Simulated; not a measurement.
# Bilayer GaSe: surface electronic structure

Aim: the bands that angle-resolved photoemission would see on bilayer GaSe, and the vacuum level.

From the literature, measured:
- Band energy, valence band maximum against Fermi level, 2 tetralayers: -1.8 eV (ARPES, 60 eV photons; MBE grown on bilayer graphene; 300 K; relative to Fermi level, so depends on doping and band alignment with the graphene substrate). “Tunable Quasiparticle Band Gap in Few Layer GaSe/graphene Van der Waals Heterostructures”, 2017, arxiv:1707.01288.

Main program and level: unnamed code; DFT, PBE, plane-wave PAW, default files, scalar-relativistic, in the first sound run; inputs show where later runs differ.

Report form: the programs' logs are mostly left out.

The database entry behind the starting cell differs from later determinations by our own check (a about 0.4 % short), so it need not match the best structure at ambient conditions.

## (1) The starting structure

It takes space group P6_3/mmc (No. 194, hexagonal). Conventional cell: a = 3.742 Å, b = 3.742 Å, c = 15.919 Å, α = 90.00°, β = 90.00°, γ = 120.00°. Se has 3 Ga at 2.48 Å nearest. Nearest to Ga lie 1 Ga at 2.32 Å and 3 Se at 2.48 Å. Farther neighbours and most contacts between anions are not listed.

## (2) The crystal that the slab is cut from

The crystal itself, as given and without relaxation, is the reference for what the surface changes.

Input file input.yaml:

```yaml
crystal:
  lattice:
    - [3.742, 0.0, 0.0]
    - [-1.871, 3.240667061, 0.0]
    - [0.0, 0.0, 15.919]
  atoms:
    - { symbol: Se, position: [0.6666666667, 0.3333333333, 0.4] }
    - { symbol: Se, position: [0.3333333333, 0.6666666667, 0.9] }
    - { symbol: Se, position: [0.6666666667, 0.3333333333, 0.1] }
    - { symbol: Se, position: [0.3333333333, 0.6666666667, 0.6] }
    - { symbol: Ga, position: [0.6666666667, 0.3333333333, 0.823] }
    - { symbol: Ga, position: [0.3333333333, 0.6666666667, 0.323] }
    - { symbol: Ga, position: [0.6666666667, 0.3333333333, 0.677] }
    - { symbol: Ga, position: [0.3333333333, 0.6666666667, 0.177] }
kpoints:
  mp_grid: { grid: [12, 12, 2] }
scf:
  occupations: { method: fermi_dirac, width: 0.02 }
  n_extra_bands: 12
hamiltonian:
  xc: pbe
  pseudopotentials: { kind: paw }
output:
  forces: true
  stress: true
  dos:
    projected: true
    de: 0.05
    e_range: [-30, 12]
    nscf_kmesh: { grid: [12, 12, 4] }
```

Command:

```bash
$ dft run input.yaml --threads 4 --pin off --max-ram 14336MiB --backend cpu --events-out ev --progress --plain --runs-dir out
```

The job ended after 13 s (4 threads of Arm Neoverse V2, shared host; peak memory 0.82 GiB; 52 s of CPU time).

Numbers from this step:

```yaml
free_energy: -37012.8483 eV
fermi_energy: 8.015 eV
symmetry_operations: 24
pressure: 2.974 GPa
gap_on_the_k_mesh: 1.214 eV
zero_of_energy: valence-band maximum
share_of_occupied_states_in_no_projected_shell: 0.0029 of the occupied states in the window
```

The DOS has structure finer than the step of the table below, so its rows give means over 1 eV, whole bins alone (the curve runs from -16.7 to 5.33 eV). Peaks (eV: height): total -15.2: 67.2, -15.0: 92.0, -14.6: 35.0; Se 4p -6.2: 2.49, -4.1: 3.89, -2.3: 7.31, -2.1: 8.20; Ga 4p -2.1: 2.18, 2.0: 2.48, 3.9: 4.27, 4.6: 4.40; Se 4s -15.1: 2.31, -12.5: 7.59, -7.0: 1.11; Ga 4s -7.4: 4.67, -7.0: 4.25, -6.2: 1.64, 2.5: 2.30.

DOS against E, zero at the valence-band maximum; means over each step; values in states/eV/cell:

```tsv
E (eV)	total	Se 4p	Ga 4p	Se 4s	Ga 4s	Ga 3d
-16	0	0	0	0	0	0
-15	39.5	0.0964	0.131	0.572	0.0565	38.6
-14	1.57	0.0171	0.143	0.653	0.173	0.581
-13	5.31	0.0662	0.843	3.59	0.330	0.470
-12	1.64	0.00610	0.226	1.22	0.0253	0.161
-11	0	0	0	0	0	0
-10	0	0	0	0	0	0
-9	0	0	0	0	0	0
-8	0.0757	0.0244	0.00408	0.00133	0.0450	4.2e-4
-7	3.92	0.950	0.501	0.313	2.12	0.0208
-6	2.27	1.12	0.330	0.0683	0.724	0.00585
-5	1.18	0.603	0.0994	0.116	0.348	0.00483
-4	4.31	2.58	1.28	0.133	0.279	0.0146
-3	5.52	3.93	1.30	0.0794	0.156	0.0250
-2	7.89	5.75	1.71	0.117	0.216	0.0365
-1	2.63	1.91	0.529	0.0298	0.102	0.0128
0	0.201	0.144	0.0391	0.00353	0.00988	9.0e-4
1	0.165	0.0502	0.0643	0.0110	0.0279	5.4e-4
2	4.64	1.58	1.66	0.211	0.874	0.0138
3	3.46	1.18	0.845	0.129	1.10	0.00448
4	5.66	1.06	3.31	0.218	0.279	0.00881
```

Recipe: projected DOS times atomic cross section and asymmetry factor (linear light, 54.7° from the polarisation), occupied states only, Fermi edge at 20 K, a Lorentzian width of 0.1 eV growing by 0.08 eV per eV of binding energy, and a resolution of 0.1 eV. Curves are cut 10 eV under the photon energy, above any shell that the free atom's threshold puts out of reach, or at the lower edge of the window: 11.2 eV at 21.2 eV, 16.7 eV at 100 eV, 16.7 eV at 250 eV, 16.7 eV at 1486.7 eV and 16.7 eV at 5950 eV. Matrix elements of the solid and inelastic losses aren't modelled, nor non-dipole terms, which matter above 3 keV.

How the area divides among the shells (%):

```tsv
shell	21.2 eV	100 eV	250 eV	1486.7 eV	5950 eV
Se 4s	0.0	1.3	1.3	9.0	35.7
Se 4p	94.4	1.4	2.3	14.6	25.5
Ga 4s	0.1	0.5	0.5	3.2	12.0
Ga 4p	5.5	0.2	0.3	1.9	2.8
Ga 3d	0.0	96.5	95.5	71.3	24.0
```

## (3) Relaxation

System of this step: GaSe. The cell holds 8 atoms: 4 Se and 4 Ga. Its edges and angles: a = 3.742 Å, b = 3.742 Å, c = 27.735 Å, α = 90.0°, β = 90.0°, γ = 120.0°. It derives from GaSe. How the cell was made: sheets cut from a layered crystal; 2 sheets. Regions: L1, 1 atom (1 Se); L2, 1 atom (1 Ga); L3, 1 atom (1 Ga); rest, 5 atoms (3 Se and 2 Ga). Vacuum lies along c.

The cut or typed positions aren't at rest, and spectra shift with geometry, so the relaxation comes first. A dispersion term is on, which sets the spacing of the sheets.

Input file input.yaml:

```yaml
crystal:
  lattice:
    - [3.742, 0.0, 0.0]
    - [-1.871, 3.240667061, 0.0]
    - [0.0, 0.0, 27.7352]
  atoms:
    - { symbol: Se, position: [0.333333333, 0.666666667, 0.729585509] }
    - { symbol: Ga, position: [0.666666667, 0.333333333, 0.685390298] }
    - { symbol: Ga, position: [0.666666667, 0.333333333, 0.601591588] }
    - { symbol: Se, position: [0.333333333, 0.666666667, 0.557396377] }
    - { symbol: Se, position: [0.666666667, 0.333333333, 0.442603623] }
    - { symbol: Ga, position: [0.333333333, 0.666666667, 0.398408412] }
    - { symbol: Ga, position: [0.333333333, 0.666666667, 0.314609702] }
    - { symbol: Se, position: [0.666666667, 0.333333333, 0.270414491] }
kpoints:
  mp_grid: { grid: [6, 6, 1] }
scf:
  occupations: { method: fermi_dirac, width: 0.02 }
  n_extra_bands: 8
hamiltonian:
  xc: pbe
  pseudopotentials: { kind: paw }
  dispersion: d3bj
output:
  forces: true
  write_potential: true
  volumetric_format: []
relax:
  f_tol: 0.03
  max_steps: 45
```

Elapsed: 6.7 s, on 4 threads; peak memory 0.87 GiB.

Step by step:

```tsv
step	energy less that of the first step (eV)	largest force component (eV/Å)
1	0.0000	1.2381
2	-0.1145	0.2196
3	-0.1257	0.0156
4	-0.1257	0.0158
```

The run keeps the 12 symmetry operations that it works with, so distortions that break them were not tested.

The atoms that moved most (Å):

```tsv
atom	dx	dy	dz	length
Ga7	0.000	0.000	-0.079	0.079
Ga2	0.000	0.000	0.079	0.079
Se8	0.000	0.000	-0.048	0.048
Se1	0.000	0.000	0.048	0.048
Ga6	0.000	0.000	0.040	0.040
Ga3	0.000	0.000	-0.040	0.040
Se4	0.000	0.000	-0.006	0.006
Se5	0.000	0.000	0.006	0.006
```

This step gave:

- free energy: -37015.0818 eV
- Fermi energy: 2.535 eV
- symmetry operations: 12
- gap on the k-mesh: 1.736 eV
- ionisation potential, upper face: 5.539 eV
- upper vacuum level less the lowest empty level (Kohn–Sham affinity): 3.803 eV
- ionisation potential, lower face: 5.539 eV

The relaxation ends 16 meV an atom lower, with a largest force component of 0.016 eV/Å.

(Continued in part 2 of 3.)

[Logs are printed without paths, hosts, clocks, repeated set-up lines and the standing remarks that a program may print on its own settings, such as how far it seeks lower states.]

[Hosts, paths, dates, database ids (printed as entryN), source tags and the programs' standing remarks are cut or masked in the printed files.]

[Maps of the electrostatic potential energy from the program leave out the sawtooth potential of an applied field or a dipole correction, so their vacuum need not be flat; work functions include it.]
